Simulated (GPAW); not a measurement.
## Se (Selenium, P3_221): the Se K absorption edge

Aim: the near-edge shape at the Se K edge of Se (Selenium, P3_221), and what the core hole does to it.

Calculated with GPAW 26.7.0; X-ray absorption from dipole matrix elements to empty bands, plane-wave PAW LDA.

### Step 1. Set-up

Symmetry: P3_221, No. 154, trigonal system. Conventional cell: a = 4.355 Å, b = 4.355 Å, c = 4.949 Å, α = 90.00°, β = 90.00°, γ = 120.00°. Se has 2 Se at 2.32 Å nearest.

As a file:

```
Se
1.0
     4.35517    0.00000    0.00000
    -2.17759    3.77169    0.00000
     0.00000    0.00000    4.94945
Se
3
Cartesian
  1.7050 2.9532 2.4747
  -0.4725 0.8185 4.1245
  0.9451 0.0000 0.8249
```

### Step 2. Ground state of the crystal

A plain self-consistent run shows whether there is a gap, which decides the set-up of the core-hole run.

scf.py reads:

```python
import numpy as np
from ase import Atoms
from ase.parallel import parprint, paropen
from gpaw import GPAW, PW, FermiDirac, Mixer, MixerDif, setup_paths
from gpaw.test import gen
setup_paths.insert(0, '.')
gen('Se', name='nch1s', xcname='LDA', corehole=(1, 0, 0), write_xml=True)
from gpaw.mpi import world
world.barrier()

atoms = Atoms('Se3',
    cell=[[4.35517, 0, 0],
     [-2.177585, 3.77168786, 0],
     [0, 0, 4.94945]],
    scaled_positions=[[0.783, 0.783, 0.5],
     [0, 0.217, 0.83333333],
     [0.217, 0, 0.16666667]],
    pbc=True)
atoms.calc = calc = GPAW(legacy_gpaw=True, mode=PW(430), xc='LDA', setups={0: 'nch1s'},
    kpts={'size': (7, 7, 5), 'gamma': True}, occupations=FermiDirac(0.05),
    charge=0, mixer=Mixer(0.1, 5, 50), maxiter=150,
    convergence={'density': 0.0001}, txt='scf.txt')
energy = atoms.get_potential_energy() + calc.get_reference_energy()
ef = calc.get_fermi_level()
out = dict(energy=energy, fermi=ef, forces=atoms.get_forces().tolist())
parprint(f'all-electron energy {energy:.4f} eV, Fermi level {ef:.4f} eV')
ev = np.array([[calc.get_eigenvalues(k, s) for k in range(len(calc.get_ibz_k_points()))] for s in range(calc.get_number_of_spins())])
out['homo'], out['lumo'], out['counts'] = ev[ev < ef].max(), ev[ev > ef].min(), sorted(set((ev < ef).sum((0, 2)).tolist()))
out['filled'] = (ev[:, 0] < ef).sum(1).tolist()
import json
with paropen('out.json', 'w') as f:
    json.dump(out, f)
```

Command:

```sh
> OMP_NUM_THREADS=1 mpirun -n 4 gpaw python scf.py
```

Numbers of over 12 decimals in the logs are rounded to 6 here.

Log:

```text
Input parameters:
  convergence: {density: 0.0001}
  kpts: {gamma: True,
         size: (7, 7, 5)}
  maxiter: 150
  mixer: {backend: pulay,
          beta: 0.1,
          method: separate,
          nmaxold: 5,
          weight: 50}
  mode: {ecut: 430.0,
         name: pw}
  occupations: {fixmagmom: False,
                name: fermi-dirac,
                width: 0.05}
  setups: {0: nch1s}

Initialize ...

[... PAW data sets ...]

Reference energy: -198051.520916  # eV

Spin-paired calculation

[... convergence settings ...]
Symmetries present (total): 1
  [... symmetry matrices ...]

245 k-points: 7 x 7 x 5 Monkhorst-Pack grid
123 k-points in the irreducible part of the Brillouin zone
       k-points in crystal coordinates                weights
   0:     0.00000000    0.00000000    0.00000000          1/245
   1:     0.00000000    0.00000000    0.20000000          2/245
   2:     0.00000000    0.00000000    0.40000000          2/245
   3:     0.00000000    0.14285714   -0.40000000          2/245
   4:     0.00000000    0.14285714   -0.20000000          2/245
   5:     0.00000000    0.14285714    0.00000000          2/245
   6:     0.00000000    0.14285714    0.20000000          2/245
   7:     0.00000000    0.14285714    0.40000000          2/245
   8:     0.00000000    0.28571429   -0.40000000          2/245
   9:     0.00000000    0.28571429   -0.20000000          2/245
          ...
 122:     0.42857143    0.42857143    0.40000000          2/245

Wave functions: Plane wave expansion
  Cutoff energy: 430.000 eV
  Number of coefficients (min, max): 1630, 1678
  Pulay-stress correction: 0.000000 eV/Ang^3 (de/decut=0.000000)
  Using FFTW library
  Wavefunction extrapolation:
    Improved wavefunction reuse through dual PAW basis

Occupation numbers: Fermi-Dirac:
  width: 0.0500  # eV

Eigensolver
   Davidson(niter=2)

Densities:
  Coarse grid: 21*21*24 grid
  Fine grid: 42*42*48 grid
  Total Charge: 0.000000

Density mixing:
  Method: separate
  Backend: pulay
  Linear mixing parameter: 0.1
  old densities: 5
  Width of damping distribution: 1.1
  Damping of long wavelength oscillations: 50

[... Hamiltonian set-up ...]
Number of atoms: 3
Number of atomic orbitals: 12
Number of bands in calculation: 12
Number of valence electrons: 18
Bands to converge: occupied

... initialized

Initializing position-dependent things.

Density initialized from atomic densities
Creating initial wave functions:
  12 bands from LCAO basis set

       Se
              Se

          Se

Atomic positions and initial magnetic moments

Positions:
   0 Se     1.705049    2.953232    2.474725    ( 0.0000,  0.0000,  0.0000)
   1 Se    -0.472536    0.818456    4.124542    ( 0.0000,  0.0000,  0.0000)
   2 Se     0.945072    0.000000    0.824908    ( 0.0000,  0.0000,  0.0000)

Unit cell:
           periodic     x           y           z      points  spacing
  1. axis:    yes    4.355170    0.000000    0.000000    21     0.1796
  2. axis:    yes   -2.177585    3.771688    0.000000    21     0.1796
  3. axis:    yes    0.000000    0.000000    4.949450    24     0.2062

  Lengths:   4.355170   4.355170   4.949450
  Angles:   90.000000  90.000000 120.000000

Effective grid spacing dv^(1/3) = 0.1973

iter:   1   -12.327140
iter:   2   -12.318584   -1.82  -1.11
iter:   3   -12.236668   -2.35  -1.17
iter:   4   -12.232547   -2.83  -1.61
iter:   5   -12.228621c  -3.42  -2.11
iter:   6   -12.228791c  -3.94  -2.46
iter:   7   -12.228134c  -4.06  -2.46
iter:   8   -12.228137c  -4.71  -3.37
iter:   9   -12.228140c  -5.11  -3.59
iter:  10   -12.228140c  -5.48  -3.56
iter:  11   -12.228142c  -5.79  -3.63
iter:  12   -12.228140c  -6.17  -3.62
iter:  13   -12.228143c  -6.44  -3.66
iter:  14   -12.228140c  -6.45  -3.58
iter:  15   -12.228141c  -6.87  -3.89
iter:  16   -12.228141c  -6.90  -3.76
iter:  17   -12.228141c  -7.47c -3.77
iter:  18   -12.228141c  -7.58c -3.80
iter:  19   -12.228141c  -7.53c -3.80
iter:  20   -12.228141c  -8.12c -3.85
iter:  21   -12.228140c  -7.51c -3.90
iter:  22   -12.228140c  -8.94c -4.72c

Converged after 22 iterations.

Dipole moment: (0.000000, 0.000000, -0.000000) |e|*Ang

Energy contributions relative to reference atoms: (reference = -198051.520916)

Kinetic:        +23.030264
Potential:      -21.830851
External:        +0.000000
XC:             -13.303514
Entropy (-ST):   -0.000000
Local:           -0.124039
SIC:             +0.000000
--------------------------
Free energy:    -12.228140
Extrapolated:   -12.228140

Showing only first 2 kpts
 Kpt  Band  Eigenvalues  Occupancy
  0     7      2.10411    2.00000
  0     8      3.89794    2.00000
  0     9      6.24066    0.00000
  0    10      6.24066    0.00000

  1     7      2.42487    2.00000
  1     8      3.57376    2.00000
  1     9      5.91826    0.00000
  1    10      5.92300    0.00000

Fermi level: 4.87663

Gap: 1.332 eV
Transition (v -> c):
  (s=0, k=88, n=8, [0.43, -0.43, -0.40]) -> (s=0, k=2, n=9, [0.00, 0.00, 0.40])
Direct/indirect transitions are different
Direct gap: 1.496 eV
Transition at: (s=0, k=83, n=8, [0.29, 0.43, -0.40])

Forces in eV/Ang:
  0 Se   -0.47471   -0.82223   -0.00000
  1 Se   -0.47472    0.82223    0.00000
  2 Se    0.94943   -0.00000   -0.00000
Scalar-relativistic atomic LDA calculation for Se (Selenium, Z=34)
Core hole in 1s state (1s occupation: 2.0)
600 radial gridpoints.
|------------------------------------------------|
|------------------------------------------------|
[... the atom generator's iteration count ...]

Energy contributions:
-------------------------
Kinetic:    +2473.673807
XC:           -84.568572
Potential:  -4815.191637
-------------------------
Total:      -2426.086403

state      eigenvalue         ekin         rmax
-----------------------------------------------
1s^2.0 :  -458.454063   585.610500        0.029
2s^2.0 :   -58.944272   113.958427        0.165
2p^6.0 :   -51.926385   111.024402        0.132
3s^2.0 :    -7.811225    26.858720        0.503
3p^6.0 :    -5.612216    24.321149        0.500
3d^10.0:    -1.962010    19.216000        0.451
4s^2.0 :    -0.642093     3.714776        1.502
4p^4.0 :    -0.244602     2.288913        1.798
-----------------------------------------------
(units: Bohr and Hartree)

Generating PAW setup
Kinetic energy of the core from tauc = 2487.595922
Cutoffs:
rc(s)=1.600
rc(p)=1.900
rc(d)=1.600
rc(vbar)=1.440
rc(comp)=1.600
rc(nct)=1.900

Kinetic energy of the core states: 2457.088603
Charge: 0.0
Core electrons: 28.0
Valence electrons: 6.0
Pseudo-core charge: 1.089569
Shape function alpha=3.906
Pseudo-electron charge 7.390631
state    eigenvalue         norm
--------------------------------
4s(2) :    -0.642093     1.095786
*s    :     0.357907
4p(4) :    -0.244602     1.027373
*p    :     0.755398
*d    :     0.000000
--------------------------------

Diagonalizing with gridspacing h=0.050

state   all-electron     PAW
-------------------------------
4s:      -0.642093    -0.642657
4p:      -0.244602    -0.244988
*d:                    0.040490
*f:                    0.073581
-------------------------------
all-electron energy -198063.7491 eV, Fermi level 4.8766 eV
```

Wall time 15 s (4 MPI ranks of Arm Neoverse V2, shared host); peak memory 0.18 GiB.

The mesh shows a gap of 1.33 eV, so the hole is first treated in a charged cell, without the excited electron.

### Step 3. Spectrum without a core hole, Se atom 1

This cheap baseline ignores the attraction of the hole: it shows the absorber's empty states as they are in the ground state. The data set with a hole of occupation 0 only carries the core orbital.

The absorber has 2 Se at 2.32 Å (bent, 105°, site symmetry 2).

xas.py reads:

```python
import numpy as np
from ase import Atoms
from ase.parallel import parprint, paropen
from gpaw import GPAW, PW, FermiDirac, Mixer, MixerDif, setup_paths
from gpaw.test import gen
setup_paths.insert(0, '.')
gen('Se', name='nch1s', xcname='LDA', corehole=(1, 0, 0), write_xml=True)
from gpaw.mpi import world
world.barrier()

atoms = Atoms('Se3',
    cell=[[4.35517, 0, 0],
     [-2.177585, 3.77168786, 0],
     [0, 0, 4.94945]],
    scaled_positions=[[0.783, 0.783, 0.5],
     [0, 0.217, 0.83333333],
     [0.217, 0, 0.16666667]],
    pbc=True)
atoms.calc = calc = GPAW(legacy_gpaw=True, mode=PW(430), xc='LDA', setups={0: 'nch1s'},
    kpts={'size': (7, 7, 5), 'gamma': True}, occupations=FermiDirac(0.02),
    charge=0, mixer=Mixer(0.1, 5, 50), maxiter=150,
    convergence={'density': 0.0001}, txt='scf.txt')
energy = atoms.get_potential_energy() + calc.get_reference_energy()
ef = calc.get_fermi_level()
out = dict(energy=energy, fermi=ef, forces=atoms.get_forces().tolist())
parprint(f'all-electron energy {energy:.4f} eV, Fermi level {ef:.4f} eV')
ev = np.array([[calc.get_eigenvalues(k, s) for k in range(len(calc.get_ibz_k_points()))] for s in range(calc.get_number_of_spins())])
out['homo'], out['lumo'], out['counts'] = ev[ev < ef].max(), ev[ev > ef].min(), sorted(set((ev < ef).sum((0, 2)).tolist()))
out['filled'] = (ev[:, 0] < ef).sum(1).tolist()

from ase.units import Ha
from gpaw.xas import dipole_matrix_elements
nb = int(calc.get_number_of_electrons() / 2) + 52
top, nb = nb, nb + 8 + nb // 12
nscf = calc.fixed_density(kpts={'size': (5, 5, 4), 'gamma': True}, nbands=nb,
    convergence={'bands': top, 'eigenstates': 1e-5}, maxiter=60, txt='nscf.txt')
cell = atoms.cell.array
ops = [cell.T @ U.T @ np.linalg.inv(cell.T) for U in nscf.wfs.kd.symmetry.op_scc]
filled = [9]  # bands filled in the ground state, by spin
E = np.arange(-25, 34, 0.1)
fwhm = np.interp(E, [4, 25], [2.33, 3.5])
Y, X, zero, highest = 0, 0, 1e9, 1e9
for spin in range(nscf.get_number_of_spins()):
    wfs = nscf.wfs
    A = dipole_matrix_elements(wfs.setups[0])
    eps = np.zeros((wfs.kd.nibzkpts, nb))
    d = np.zeros((3, A.shape[1], wfs.kd.nibzkpts, nb), complex)
    for kpt in wfs.kpt_u:
        if kpt.s == spin and 0 in kpt.P_ani:
            eps[kpt.k] = kpt.eps_n * Ha
            d[:, :, kpt.k] = (kpt.weight * wfs.nspins / 2) ** 0.5 * np.inner(A, kpt.P_ani[0])
    world.sum(eps)
    world.sum(d)
    T = np.einsum('amkn,bmkn->abkn', d, d.conj()).real
    T = sum(np.einsum('ai,ijkn,bj->abkn', R, T, R) for R in ops) / len(ops)
    empty = np.ones_like(eps, bool) & (np.arange(nb) >= filled[spin])
    zero, highest = min(zero, eps[empty].min()), min(highest, eps[:, top - 1].min())
    lines = [(eps, T, empty)] if spin == 0 else lines + [(eps, T, empty)]
for eps, T, empty in lines:
    f = np.einsum('aakn->akn', T).reshape(3, -1)
    x = eps.ravel() - zero
    w = np.interp(x, E, fwhm) / 2.35482
    g = np.exp(-0.5 * ((E[:, None] - x) / w) ** 2) / (w * (2 * np.pi) ** 0.5)
    Y = Y + (f * empty.ravel()) @ g.T
    X = X + (f * ~empty.ravel()) @ g.T
out.update(E=E.round(2).tolist(), xas=Y.tolist(), xes=X.tolist(), zero=zero, valid=highest - zero, nk=len(eps), nb=nb)
for i in range(0, len(E), 10):
    parprint(f'{E[i]:7.2f}', *(f'{v:10.3e}' for v in Y[:, i]))
import json
with paropen('out.json', 'w') as f:
    json.dump(out, f)
```

Command:

```sh
> OMP_NUM_THREADS=1 mpirun -n 4 gpaw python xas.py
```

Log:

```text
Input parameters:
  convergence: {density: 0.0001}
  kpts: {gamma: True,
         size: (7, 7, 5)}
  maxiter: 150
  mixer: {backend: pulay,
          beta: 0.1,
          method: separate,
          nmaxold: 5,
          weight: 50}
  mode: {ecut: 430.0,
         name: pw}
  occupations: {fixmagmom: False,
                name: fermi-dirac,
                width: 0.02}
  setups: {0: nch1s}

Initialize ...

[...]
*p    :     0.755398
*d    :     0.000000
--------------------------------

Diagonalizing with gridspacing h=0.050

state   all-electron     PAW
-------------------------------
4s:      -0.642093    -0.642657
4p:      -0.244602    -0.244988
*d:                    0.040490
*f:                    0.073581
-------------------------------
all-electron energy -198063.7491 eV, Fermi level 4.8346 eV
[...]
32.00  8.297e-08  8.209e-08  9.013e-08
  33.00  8.507e-08  8.537e-08  9.289e-08
[key lines of the parts left out:]
Converged after 22 iterations.
Dipole moment: (0.000000, 0.000000, -0.000000) |e|*Ang
Free energy:    -12.228140
Fermi level: 4.83459
```

Wall time 32 s (4 MPI ranks); peak memory 0.25 GiB; 2.2 min of CPU time.

The Se K spectrum, Se atom 1, no core hole (energy from the lowest empty level; intensity scaled to a mean of 1 over the first 20 eV; polarised curves are means over the symmetry-equivalent atoms):

```csv
E (eV),isotropic,ε ⊥ c,ε ∥ c
-2.0,0.05,0.06,0.03
-1.4,0.20,0.22,0.14
-0.8,0.56,0.61,0.46
-0.2,1.21,1.24,1.16
0.4,2.00,1.90,2.19
1.0,2.57,2.28,3.16
1.6,2.64,2.20,3.50
2.2,2.17,1.76,2.98
2.8,1.44,1.17,1.99
3.4,0.84,0.71,1.10
4.0,0.54,0.49,0.65
4.6,0.51,0.48,0.59
5.2,0.60,0.56,0.69
5.8,0.69,0.64,0.80
6.4,0.76,0.71,0.87
7.0,0.81,0.77,0.89
7.6,0.83,0.81,0.86
8.2,0.81,0.83,0.79
8.8,0.79,0.83,0.72
9.4,0.79,0.84,0.70
10.0,0.81,0.85,0.73
10.6,0.85,0.89,0.76
11.2,0.88,0.92,0.79
11.8,0.89,0.93,0.81
12.4,0.89,0.92,0.82
13.0,0.88,0.90,0.85
13.6,0.87,0.87,0.87
14.2,0.87,0.86,0.89
14.8,0.86,0.86,0.88
15.4,0.85,0.86,0.84
16.0,0.83,0.85,0.81
16.6,0.82,0.83,0.78
17.2,0.80,0.82,0.78
17.8,0.79,0.80,0.77
18.4,0.78,0.79,0.77
19.0,0.77,0.78,0.76
19.6,0.77,0.78,0.75
20.2,0.78,0.80,0.75
20.8,0.80,0.82,0.76
21.4,0.81,0.83,0.78
22.0,0.82,0.83,0.80
22.6,0.81,0.82,0.81
23.2,0.81,0.80,0.82
23.8,0.80,0.79,0.83
24.4,0.81,0.80,0.83
25.0,0.82,0.81,0.84
25.6,0.82,0.82,0.84
26.2,0.83,0.83,0.83
26.8,0.83,0.84,0.82
27.4,0.83,0.84,0.80
28.0,0.81,0.83,0.77
28.6,0.79,0.82,0.75
29.2,0.77,0.79,0.73
29.8,0.76,0.77,0.73
30.4,0.75,0.75,0.74
31.0,0.75,0.74,0.76
31.6,0.76,0.74,0.80
```

Main maxima below 30 eV (height): 1.4 eV (2.68), 12.0 eV (0.89) and 26.6 eV (0.83). A K edge sees empty p states on the absorber.

The same matrix elements for filled bands give the Se K emission of Se atom 1 (ground-state approximation; energy from the lowest empty level, largest value 1):

```csv
E (eV),emission
-24.00,0.00
-23.25,0.00
-22.50,0.00
-21.75,0.00
-21.00,0.00
-20.25,0.00
-19.50,0.00
-18.75,0.00
-18.00,0.01
-17.25,0.02
-16.50,0.03
-15.75,0.03
-15.00,0.03
-14.25,0.03
-13.50,0.03
-12.75,0.03
-12.00,0.03
-11.25,0.02
-10.50,0.01
-9.75,0.01
-9.00,0.03
-8.25,0.13
-7.50,0.37
-6.75,0.66
-6.00,0.83
-5.25,0.83
-4.50,0.80
-3.75,0.88
-3.00,0.99
-2.25,0.94
-1.50,0.65
-0.75,0.31
0.00,0.10
0.75,0.02
1.50,0.00
2.25,0.00
3.00,0.00
```

Emission maxima: -2.8 eV (1.00).

### Step 4. Reference energy of the supercell

The photon energy needs a difference of total energies, so the cell and mesh of the coming hole run are first run without a hole.

scf.py, as its differences from that of step 2:

```diff
@@ -10,12 +10,18 @@
 
-atoms = Atoms('Se3',
-    cell=[[4.35517, 0, 0],
-     [-2.177585, 3.77168786, 0],
-     [0, 0, 4.94945]],
-    scaled_positions=[[0.783, 0.783, 0.5],
-     [0, 0.217, 0.83333333],
-     [0.217, 0, 0.16666667]],
+atoms = Atoms('Se9',
+    cell=[[-4.35517, 0, 4.94945],
+     [2.177585, 3.77168786, 4.94945],
+     [-2.177585, 3.77168786, -4.94945]],
+    scaled_positions=[[0.90566667, 0.68866667, 0.09433333],
+     [0.239, 0.022, 0.761],
+     [0.57233333, 0.35533333, 0.42766667],
+     [0.35011111, 0.35011111, 0.86688889],
+     [0.68344444, 0.68344444, 0.53355556],
+     [0.01677778, 0.01677778, 0.20022222],
+     [0.91088889, 0.12788889, 0.87211111],
+     [0.24422222, 0.46122222, 0.53877778],
+     [0.57755556, 0.79455556, 0.20544444]],
     pbc=True)
 atoms.calc = calc = GPAW(legacy_gpaw=True, mode=PW(430), xc='LDA', setups={0: 'nch1s'},
-    kpts={'size': (7, 7, 5), 'gamma': True}, occupations=FermiDirac(0.05),
+    kpts={'size': (3, 3, 3), 'gamma': True}, occupations=FermiDirac(0.02),
     charge=0, mixer=Mixer(0.1, 5, 50), maxiter=150,
```

Command:

```sh
> OMP_NUM_THREADS=1 mpirun -n 4 gpaw python scf.py
```

Log:

```text
Input parameters:
  convergence: {density: 0.0001}
  kpts: {gamma: True,
         size: (3, 3, 3)}
  maxiter: 150
  mixer: {backend: pulay,
          beta: 0.1,
          method: separate,
          nmaxold: 5,
          weight: 50}
  mode: {ecut: 430.0,
         name: pw}
  occupations: {fixmagmom: False,
                name: fermi-dirac,
                width: 0.02}
  setups: {0: nch1s}

Initialize ...

[...]
4s(2) :    -0.642093     1.095786
*s    :     0.357907
4p(4) :    -0.244602     1.027373
*p    :     0.755398
*d    :     0.000000
--------------------------------

Diagonalizing with gridspacing h=0.050

state   all-electron     PAW
-------------------------------
4s:      -0.642093    -0.642657
4p:      -0.244602    -0.244988
*d:                    0.040490
*f:                    0.073581
-------------------------------
all-electron energy -594191.2463 eV, Fermi level 4.8734 eV
[key lines of the parts left out:]
Converged after 20 iterations.
Dipole moment: (-12.417953, -11.353967, -6.073864) |e|*Ang
Free energy:    -36.683584
Fermi level: 4.87343
```

Elapsed: 15 s, on 4 MPI ranks; peak memory 0.23 GiB; 61 s of CPU time.

Reference energy: -594191.246 eV with the cores included.

[end of part 1 of 3]

[Banner, clock and machine lines of the logs are left out without a mark of their own.]

[Logs are printed without paths, hosts, clocks, repeated set-up lines and the standing remarks that a program may print on its own settings, such as how far it seeks lower states.]

[Hosts, paths, dates, database ids (printed as entryN), source tags and the programs' standing remarks are cut or masked in the printed files.]

[Lists of maxima count a maximum above −3 eV only where it reaches 4 % of the highest in the window and stands out from its surroundings by 2 % of it (1.5 % where it reaches 55 %); shoulders and weaker maxima are passed over, and of the rest the first, up to two pre-edge ones and the few strongest are named.]
